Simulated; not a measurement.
**AlN (P6_3mc): Zn_Al-H, q = 0**

How does the lattice of AlN (P6_3mc) respond to Zn_Al-H at charge 0, and which states lie at the filling edge? The model is a cell of 96 host atoms with 1 Zn put on a site of the host and 1 H added.

Calculated with an electronic-structure code; plane-wave PAW DFT, r2SCAN; relaxation and single points of a defect supercell.

### 1. Set-up

The cell holds 97 atoms: 47 Al, 48 N, 1 Zn and 1 H. Cell: a = 10.762 Å, b = 10.762 Å, c = 9.957 Å, α = 90.0°, β = 90.0°, γ = 120.0°. It derives from AlN (space group P6_3mc). Nearest the centre at fractional (0.667, 0.667, 0.499): Zn77 at 0.00 Å, H97 at 0.86 Å, N82 at 1.89 Å, N84 at 1.89 Å, N83 at 1.89 Å, N92 at 1.90 Å, Al73 at 3.07 Å, Al85 at 3.07 Å.

Screening for the image-charge correction: ε∞ = (4.50, 4.50, 4.73), ε0 = (8.21, 8.21, 9.77), from a response run on this crystal (DFPT, PBEsol) at that run's own cell.

The cell's shortest repeat is 10.0 Å.

### 2. Relaxation, r2SCAN

Random displacements of about 0.05 Å break the site symmetry at the start, so that the relaxation can reach a distorted minimum if there is one. Forces are taken at the zone centre alone.

q0.relax_smeared/input.yaml

```yaml
crystal:
  lattice:
    - [4.66011046, 2.69051603, 0.0]
    - [-4.66011046, 2.69051603, 0.0]
    - [0.0, 0.0, 4.97845463]
  atoms:
    - { symbol: Al, position: [0.0, 0.33333333, 0.49718242] }
    - { symbol: Al, position: [0.33333333, 0.0, 0.49718242] }
    - { symbol: Al, position: [0.66666667, 0.66666667, 0.49718242] }
    - { symbol: Al, position: [0.0, 0.66666667, 0.99718242] }
    - { symbol: Al, position: [0.33333333, 0.33333333, 0.99718242] }
    - { symbol: Al, position: [0.66666667, 0.0, 0.99718242] }
    - { symbol: "N", position: [0.0, 0.66666667, 0.37881758] }
    - { symbol: "N", position: [0.33333333, 0.33333333, 0.37881758] }
    - { symbol: "N", position: [0.66666667, 0.0, 0.37881758] }
    - { symbol: "N", position: [0.0, 0.33333333, 0.87881758] }
    - { symbol: "N", position: [0.33333333, 0.0, 0.87881758] }
    - { symbol: "N", position: [0.66666667, 0.66666667, 0.87881758] }
  supercell: [2, 2, 2]
  defects:
    - { substitution: { at: 76, symbol: Zn } }
    - { interstitial: { symbol: H, position: [0.590757, 0.666667, 0.471628] } }
basis:
  ecutwfc: 500
  xc_grid: 2
hamiltonian:
  xc: r2scan
kpoints:
  mp_grid: { grid: [1, 1, 1] }
scf:
  occupations: { method: fermi_dirac, width: 0.01 }
  max_iter: 80
output:
  forces: true
  charged_corrections:
    epsilon: [4.5, 4.5, 4.73]
    static_epsilon: [8.21, 8.21, 9.77]
    defect_position: [0.666667, 0.666667, 0.498591]
relax:
  f_tol: 0.01
  max_steps: 80
  random_displacement: { amplitude: 0.05, seed: 3123 }
checkpoint:
  write: "../q0.relax_smeared.run"
  compress: false
  write_wavefunctions: true
  write_every: 100000
```

On the command line:

```
$ dft run input.yaml --threads 4 --pin off --max-ram 8478MiB --backend cpu --events-out ev --progress --plain --runs-dir out
```

Numbers of over 12 decimals in the logs are rounded to 6 here.

Log:

```text
[... repeated set-up lines and file paths are left out, and long positions are rounded to six places ...]
Engine: dft, x86_64-unknown-linux-gnu
Pseudopotentials: kind: paw
Pseudopotential: Al, paw, valence charge 3, recommended cutoff 500 eV (meta_gga), Al.paw
Pseudopotential: N, paw, valence charge 5, recommended cutoff 500 eV (meta_gga), N.paw
Pseudopotential: Zn, paw, valence charge 12, recommended cutoff 500 eV (meta_gga), Zn.paw
Pseudopotential: H, paw, valence charge 1, recommended cutoff 500 eV (meta_gga), H.paw
Functional definition: r2SCAN
  parameter k0 = 0.174
  parameter k1 = 0.065
  parameter a1 = 4.9479
  exchange = r2scan_x(k0 = k0, k1 = k1, a1 = a1)
  correlation = r2scan_c
Crystal: 97 atoms, lattice volume = 998.726 Å³
Basis set: ecut = 500 eV, 25387 PW (Γ), exchange–correlation on 160×160×150 points (8 copies of the dense FFT grid, shifted against one another)
Bands: 294, of which v1, the nominal top of the filled ones, is band 197 counted from 1 (196 counted from 0)
Symmetry: 1 space group operations
k-points: 1
Non-local potential: Al, projectors of the file, l = 0: 2, l = 1: 2, l = 2: 1
Non-local potential: N, projectors of the file, l = 0: 2, l = 1: 2, l = 2: 1
Non-local potential: Zn, projectors of the file, l = 0: 2, l = 1: 2, l = 2: 3, l = 3: 1
Non-local potential: H, projectors of the file, l = 0: 2, l = 1: 1
PAW form: soft (Blöchl's): semilocal exchange-correlation on the pseudo side does not see the compensation charge
PAW frozen core: Al, regenerated for the run's functional (the file was generated under x = pbe(κ = 0.804, μ = 0.219515), c = pbe(β = 0.066725))
PAW frozen core: N, regenerated for the run's functional (the file was generated under x = pbe(κ = 0.804, μ = 0.219515), c = pbe(β = 0.066725))
PAW frozen core: Zn, regenerated for the run's functional (the file was generated under x = pbe(κ = 0.804, μ = 0.219515), c = pbe(β = 0.066725))
PAW one-centre angular grid: Al, 302 points (default); XC on 160 Gauss nodes
PAW one-centre angular grid: N, 302 points (default); XC on 160 Gauss nodes
PAW one-centre angular grid: Zn, 590 points (default); XC on 261 of its mesh's 2673 points in the sphere
PAW one-centre angular grid: H, 302 points (default); XC on 160 Gauss nodes
Initial density: superposition of atomic densities (neutral atoms: chi_scale 0, normalization atom), corrected by the library's trained network
Initial wavefunctions: pseudopotential atomic-orbital guess
Functional: x = r2scan, c = r2scan; τ floored in thin density (d = 2e-4 eV/Å³)
SCF iter   1: F=—  HF=-47346.987363 eV  |F-HF|=—  |Δ(HF+E_count)|=         —  Δρ=1.10e-2  dr2=9.58e-1  dr2_τ=7.76e0  ethr=1.77e-3  ⟨swp⟩=6.0  Hψ=1352  notcnv=0  defer=48
preconditioner: auto → Resta (q_TF=auto, 2.337 Å⁻¹)  ε∞=3.7  [insulator: Δε(μ)=4.458 eV  Ē_g=14.317 eV  σ=0.010 eV  W_gap=1.00  n_scr=216 (ndim 8)  ℏωp=23.3 eV  f_vac=0.000  D(μ)=0.00/eV (n_scr^D=0)  ε∞_Penn≈3.7]
SCF iter   2: F=—  HF=-47350.319938 eV  |F-HF|=—  |Δ(HF+E_count)|=    3.33e0  Δρ=5.62e-3  dr2=2.56e-1  dr2_τ=8.68e-3  ethr=2.43e-4  ⟨swp⟩=3.0  Hψ=554  notcnv=0  defer=88
SCF iter   3: F=—  HF=-47350.298108 eV  |F-HF|=—  |Δ(HF+E_count)|=   2.18e-2  Δρ=3.52e-3  dr2=6.32e-2  dr2_τ=3.99e-3  ethr=6.50e-5  ⟨swp⟩=3.0  Hψ=546  notcnv=0  defer=88
SCF iter   4: F=—  HF=-47350.271895 eV  |F-HF|=—  |Δ(HF+E_count)|=   2.62e-2  Δρ=7.37e-4  dr2=3.23e-3  dr2_τ=4.84e-4  ethr=1.60e-5  ⟨swp⟩=3.0  Hψ=693  notcnv=0  defer=88
SCF iter   5: F=—  HF=-47350.271673 eV  |F-HF|=—  |Δ(HF+E_count)|=   2.22e-4  Δρ=2.66e-4  dr2=7.59e-4  dr2_τ=8.96e-5  ethr=8.19e-7  ⟨swp⟩=3.0  Hψ=463  notcnv=0  defer=88
SCF iter   6: F=—  HF=-47350.271898 eV  |F-HF|=—  |Δ(HF+E_count)|=   2.25e-4  Δρ=9.82e-5  dr2=8.13e-5  dr2_τ=4.96e-6  ethr=1.93e-7  ⟨swp⟩=2.0  Hψ=403  notcnv=0  defer=88
SCF iter   7: F=—  HF=-47350.271925 eV  |F-HF|=—  |Δ(HF+E_count)|=   2.65e-5  Δρ=2.49e-5  dr2=6.03e-6  dr2_τ=6.31e-7  ethr=2.06e-8  ⟨swp⟩=3.0  Hψ=404  notcnv=0  defer=88
SCF iter   8: F=-47350.271924 eV  HF=-47350.271924 eV  |F-HF|=5.34e-8  |Δ(HF+E_count)|=   3.62e-7  Δρ=6.81e-6  dr2=3.49e-7  dr2_τ=4.57e-8  ethr=6.35e-10  ⟨swp⟩=4.0  Hψ=791  notcnv=0
SCF 1 converged in 8 iterations: F = -47350.271924 eV  dr2 = 3.49e-7
  greatest PAW one-centre occupation: 0.988 electrons in one spin orbital (limit 2), on the Zn atom at site 76 (counted from 0), in its partial waves of l = 2
relax step   1: F+E_penalty+E_count = -47350.27192439 eV  Δ(F+E_penalty+E_count) = +0.000e0 eV  max|allowed force component| = 4.297e1 eV/Å  Δτ_max = 0.0000 Å  (8 SCF iters, dr2 threshold 2.50e-6 eV, accepted)
[... the SCF cycles and remarks between the steps are left out from here to the last step ...]
relax step   2: F+E_penalty+E_count = -47359.53817617 eV  Δ(F+E_penalty+E_count) = -9.266e0 eV  max|allowed force component| = 1.638e1 eV/Å  Δτ_max = 0.1665 Å  (6 SCF iters, dr2 threshold 1.00e-4 eV, accepted)
relax step   3: F+E_penalty+E_count = -47363.10739065 eV  Δ(F+E_penalty+E_count) = -3.569e0 eV  max|allowed force component| = 5.998e0 eV/Å  Δτ_max = 0.1897 Å  (6 SCF iters, dr2 threshold 1.00e-4 eV, accepted)
relax step   4: F+E_penalty+E_count = -47364.21899983 eV  Δ(F+E_penalty+E_count) = -1.112e0 eV  max|allowed force component| = 1.002e0 eV/Å  Δτ_max = 0.1786 Å  (6 SCF iters, dr2 threshold 1.00e-4 eV, accepted)
relax step   5: F+E_penalty+E_count = -47364.28922699 eV  Δ(F+E_penalty+E_count) = -7.023e-2 eV  max|allowed force component| = 5.936e-1 eV/Å  Δτ_max = 0.2000 Å  (6 SCF iters, dr2 threshold 6.27e-5 eV, accepted)
relax step   6: F+E_penalty+E_count = -47364.31539358 eV  Δ(F+E_penalty+E_count) = -2.617e-2 eV  max|allowed force component| = 5.490e-2 eV/Å  Δτ_max = 0.0643 Å  (5 SCF iters, dr2 threshold 2.20e-5 eV, accepted)
relax step   7: F+E_penalty+E_count = -47364.31714075 eV  Δ(F+E_penalty+E_count) = -1.747e-3 eV  max|allowed force component| = 1.416e-1 eV/Å  Δτ_max = 0.0429 Å  (6 SCF iters, dr2 threshold 1.88e-7 eV, accepted)
relax step   8: F+E_penalty+E_count = -47364.32284284 eV  Δ(F+E_penalty+E_count) = -5.702e-3 eV  max|allowed force component| = 3.180e-1 eV/Å  Δτ_max = 0.1950 Å  (7 SCF iters, dr2 threshold 1.25e-6 eV, accepted)
relax step   9: F+E_penalty+E_count = -47364.32653509 eV  Δ(F+E_penalty+E_count) = -3.692e-3 eV  max|allowed force component| = 1.434e-2 eV/Å  Δτ_max = 0.0464 Å  (4 SCF iters, dr2 threshold 1.00e-4 eV, accepted)
relax step  10: F+E_penalty+E_count = -47364.32654975 eV  Δ(F+E_penalty+E_count) = -1.465e-5 eV  max|allowed force component| = 1.444e-2 eV/Å  Δτ_max = 0.0000 Å  (5 SCF iters, accepted)
relax step  11: F+E_penalty+E_count = -47364.32692238 eV  Δ(F+E_penalty+E_count) = -3.726e-4 eV  max|allowed force component| = 1.761e-2 eV/Å  Δτ_max = 0.0283 Å  (6 SCF iters, accepted)
relax step  12: F+E_penalty+E_count = -47364.32766347 eV  Δ(F+E_penalty+E_count) = -7.411e-4 eV  max|allowed force component| = 1.260e-2 eV/Å  Δτ_max = 0.0749 Å  (7 SCF iters, dr2 threshold 3.10e-7 eV, accepted)
relax step  13: F+E_penalty+E_count = -47364.32783986 eV  Δ(F+E_penalty+E_count) = -1.764e-4 eV  max|allowed force component| = 1.559e-2 eV/Å  Δτ_max = 0.0242 Å  (6 SCF iters, accepted)
relax step  14: F+E_penalty+E_count = -47364.32791990 eV  Δ(F+E_penalty+E_count) = -8.004e-5 eV  max|allowed force component| = 1.665e-2 eV/Å  Δτ_max = 0.0133 Å  (5 SCF iters, dr2 threshold 1.24e-7 eV, accepted)
relax step  15: F+E_penalty+E_count = -47364.32867275 eV  Δ(F+E_penalty+E_count) = -7.528e-4 eV  max|allowed force component| = 1.751e-2 eV/Å  Δτ_max = 0.0603 Å  (6 SCF iters, dr2 threshold 2.77e-7 eV, accepted)
relax step  16: F+E_penalty+E_count = -47364.32659767 eV  Δ(F+E_penalty+E_count) = +2.075e-3 eV  max|allowed force component| = 1.216e-1 eV/Å  Δτ_max = 0.0532 Å  (6 SCF iters, dr2 threshold 3.07e-7 eV, rejected (line search))
relax step  17: F+E_penalty+E_count = -47364.32894936 eV  Δ(F+E_penalty+E_count) = -2.766e-4 eV  max|allowed force component| = 8.377e-3 eV/Å  Δτ_max = 0.0266 Å  (7 SCF iters, accepted)
relax step  18: F+E_penalty+E_count = -47364.32902545 eV  Δ(F+E_penalty+E_count) = -7.608e-5 eV  max|allowed force component| = 4.423e-2 eV/Å  Δτ_max = 0.0413 Å  (7 SCF iters, accepted)
relax step  19: F+E_penalty+E_count = -47364.32904071 eV  Δ(F+E_penalty+E_count) = -1.526e-5 eV  max|allowed force component| = 1.332e-2 eV/Å  Δτ_max = 0.0152 Å  (5 SCF iters, dr2 threshold 4.48e-7 eV, accepted)
SCF iter   1: F=—  HF=-47364.328785 eV  |F-HF|=—  |Δ(HF+E_count)|=         —  Δρ=1.32e-4  dr2=6.68e-5  dr2_τ=9.25e-5  ethr=1.74e-7  ⟨swp⟩=6.0  Hψ=829  notcnv=0  defer=10
SCF iter   2: F=—  HF=-47364.329063 eV  |F-HF|=—  |Δ(HF+E_count)|=   2.78e-4  Δρ=7.06e-5  dr2=1.72e-5  dr2_τ=1.32e-6  ethr=1.70e-8  ⟨swp⟩=2.0  Hψ=536  notcnv=0  defer=11
SCF iter   3: F=—  HF=-47364.329067 eV  |F-HF|=—  |Δ(HF+E_count)|=   4.75e-6  Δρ=1.10e-5  dr2=7.40e-7  dr2_τ=1.25e-7  ethr=4.36e-9  ⟨swp⟩=2.0  Hψ=403  notcnv=0  defer=11
SCF iter   4: F=—  HF=-47364.329067 eV  |F-HF|=—  |Δ(HF+E_count)|=   5.68e-8  Δρ=4.47e-6  dr2=1.29e-7  dr2_τ=1.47e-8  ethr=2.54e-11  ⟨swp⟩=5.0  Hψ=1037  notcnv=0
SCF iter   5: F=-47364.329067 eV  HF=-47364.329067 eV  |F-HF|=1.15e-8  |Δ(HF+E_count)|=   3.12e-8  Δρ=1.75e-6  dr2=1.87e-8  dr2_τ=6.94e-10  ethr=2.54e-11  ⟨swp⟩=4.0  Hψ=841  notcnv=0
SCF 20 converged in 5 iterations: F = -47364.329067 eV  dr2 = 1.87e-8
relax step  20: F+E_penalty+E_count = -47364.32906743 eV  Δ(F+E_penalty+E_count) = -2.672e-5 eV  max|allowed force component| = 1.136e-3 eV/Å  Δτ_max = 0.0069 Å  (5 SCF iters, accepted)
NSCF: frozen V_eff on 1 k-points
the band table was solved once a step of the walk had ended and its energy, with any forces and stress, was formed, with the checks that follow a solve (1279 applications of the Hamiltonian). They found nothing against the state; [...]
iter 1 solved again at ethr=4.76e-12 eV; its pass at ethr=3.10e-3 eV (dr2=1.87e-8 eV) is discarded
SCF iter   1: F=—  HF=-47364.329067 eV  |F-HF|=—  |Δ(HF+E_count)|=         —  Δρ=1.75e-6  dr2=1.87e-8  dr2_τ=6.94e-10  ethr=4.76e-12  ⟨swp⟩=1.0  Hψ=819  notcnv=0
SCF iter   2: F=-47364.329067 eV  HF=-47364.329067 eV  |F-HF|=1.07e-9  |Δ(HF+E_count)|=  1.96e-10  Δρ=9.25e-7  dr2=5.63e-9  dr2_τ=2.22e-10  ethr=4.76e-12  ⟨swp⟩=4.0  Hψ=704  notcnv=0
SCF 21 converged in 2 iterations: F = -47364.329067 eV  dr2 = 5.63e-9
NSCF: frozen V_eff on 1 k-points
the band table was solved once a step of the walk had ended and its energy, with any forces and stress, was formed, with the checks that follow a solve (1022 applications of the Hamiltonian). They found nothing against the state; [...]
SCF converged after 2 iterations
Free energy (F): -47364.329067 eV
Harris-Foulkes:  -47364.329067 eV  (|F-HF|=1.07e-9)
Internal energy: -47364.329067 eV  (E = F + TS)
E sigma→0 (E₀):  -47364.329067 eV
Fermi energy:    9.461240 eV
--- Per-component energies (eV) ---
  E_band       = 585.568212
  E_kinetic    = 7844.715319
  E_local      = -13090.732939  (includes V_loc(G=0)·N_el)
  E_nonlocal   = 3216.644598
  E_hartree    = 4801.602615
  E_xc         = -4846.509645
  E_vxc        = -5762.353728  (∫ρ·V_xc dr)
  E_paw        = -30295.836506  (= ΣΔE_a)
  E_vpaw       = -1535.662975  (= ΣTr[D̂ρ^β])
  E_aug_tail   = 0.000371  (compensation charges beyond the density's cutoff)
  E_vtau       = 309.754315  (kinetic-family band-sum trace: ∫τ·v_τ [+ j·A + Jᵃ·Aᵃ] dr)
  E_ewald      = -14989.786084
  E_core_change = -4.426797  (= ΣΔE_core)
  E_smearing   = -0.000000  (= −TS)
  E_closure    = 0.000000  (closes the sum)
  Σ components = -47364.329067   (vs F -47364.329067, Δ=0.00e0)
--- Forces (eV/Å), atoms counted from 1 ---
  atom   1  Al     0.00003245    -0.00001875     0.00026000
  atom   2  Al    -0.00001297    -0.00013320     0.00027648
  [... 70 atoms left out ...]
  atom  73  Al    -0.00004465     0.00002549     0.00020552
  [... 1 atom left out ...]
  atom  75  Al     0.00019493    -0.00022556     0.00023850
  [... 1 atom left out ...]
  atom  77  Zn     0.00086506     0.00112234     0.00102529
  [... 4 atoms left out ...]
  atom  82  N     -0.00026631    -0.00092501    -0.00000837
  atom  83  N     -0.00001725    -0.00025485     0.00033961
  atom  84  N     -0.00014033     0.00004434     0.00048437
  atom  85  Al     0.00013546     0.00000426     0.00040140
  [... 1 atom left out ...]
  atom  87  Al     0.00008366    -0.00018787     0.00053601
  [... 4 atoms left out ...]
  atom  92  N      0.00006125     0.00021577     0.00020606
  [... 4 atoms left out ...]
  atom  97  H     -0.00014398    -0.00070626     0.00017748
  max |Σ_I F_I| component: 3.64e-2 eV/Å
--- Band table (eV) ---
  k-point 0: bands = ["-9.3091", "-8.8544", "-8.1292", "-8.1154", [... 286 left out ...] "18.3562", "18.5993", "18.6712", "18.7171"]
--- Relaxed structure (20 steps of the walk, 19 accepted, 0 SCFs on fresh bases) ---
  F+E_penalty+E_count = -47364.32906743 eV   max|allowed force component| = 1.136e-3 eV/Å
  atoms:
    - { symbol: Al, position: [-0.000206, 0.166924, 0.249007] }
    - { symbol: Al, position: [0.167139, 0.000614, 0.248310] }
    [... 70 atoms left out ...]
    - { symbol: Al, position: [0.495284, 0.666801, 0.236939] }
    [... 1 atom left out ...]
    - { symbol: Al, position: [0.833854, 0.834255, 0.248341] }
    [... 1 atom left out ...]
    - { symbol: Zn, position: [0.716350, 0.670866, 0.521712] }
    [... 4 atoms left out ...]
    - { symbol: N, position: [0.476552, 0.663914, 0.427948] }
    - { symbol: N, position: [0.667952, 0.490431, 0.436242] }
    - { symbol: N, position: [0.848568, 0.847005, 0.435251] }
    - { symbol: Al, position: [0.500174, 0.666592, 0.750790] }
    [... 1 atom left out ...]
    - { symbol: Al, position: [0.835654, 0.836163, 0.754370] }
    [... 4 atoms left out ...]
    - { symbol: N, position: [0.668378, 0.667115, 0.708515] }
    [... 4 atoms left out ...]
    - { symbol: H, position: [0.554852, 0.639337, 0.443101] }
```

It took 3.5 min on 4 threads of Intel Xeon Platinum 8259CL at 2.50GHz (Skylake/Cascade Lake), shared host; peak memory 1.8 GiB; 13 min of CPU time.

Step by step:

```tsv
step	energy less that of the first step (eV)	largest force component (eV/Å)
1	0.0000	42.9675
2	-9.2663	16.3785
3	-12.8355	5.9979
4	-13.9471	1.0019
5	-14.0173	0.5936
6	-14.0435	0.0549
7	-14.0452	0.1416
8	-14.0509	0.3180
9	-14.0546	0.0143
10	-14.0546	0.0144
11	-14.0550	0.0176
12	-14.0557	0.0126
13	-14.0559	0.0156
14	-14.0560	0.0166
15	-14.0567	0.0175
16	-14.0547	0.1216
17	-14.0570	0.0084
18	-14.0571	0.0442
19	-14.0571	0.0133
20	-14.0571	0.0011
```

Relaxation step 16 was tried and not accepted.

The atoms that moved most (Å, from the sites as typed, ahead of the random displacement):

```tsv
atom	dx	dy	dz	length
Zn77	0.423	0.290	0.230	0.562
H97	-0.081	-0.340	-0.285	0.451
N82	-0.194	-0.141	-0.115	0.266
N92	0.011	0.011	0.190	0.190
N84	0.014	0.155	-0.042	0.162
Al73	-0.046	-0.025	-0.117	0.128
N83	0.100	-0.045	-0.032	0.114
Al30	-0.039	-0.086	0.011	0.095
```

The largest force component ends at 0.0011 eV/Å, within the tolerance of 0.01 eV/Å. The energy fell by 14.06 eV, counted from the randomly displaced start.

The atoms nearest to the centre after the run:

```tsv
atom	distance (Å)
Zn77	0.563
H97	1.219
N83	2.002
N84	2.049
N92	2.090
N82	2.150
Al74	3.067
N80	3.069
Al75	3.075
Al85	3.085
Al52	3.105
Al54	3.119
Al86	3.123
```

Neighbours of the added atoms: H97: N82 1.01, Zn77 1.78, Al73 2.21 Å.

(Continued in part 2 of 2.)

[Logs are printed without paths, hosts, clocks, repeated set-up lines and the standing remarks that a program may print on its own settings, such as how far it seeks lower states.]

[Hosts, paths, dates, database ids (printed as entryN), source tags and the programs' standing remarks are cut or masked in the printed files.]

[A defect's name tells the site on which it was built; relaxed atoms can leave that site.]

[For some hosts the program warned that the k-mesh of the response run may be too coarse for force constants and the static dielectric constant; such warnings are not shown here.]
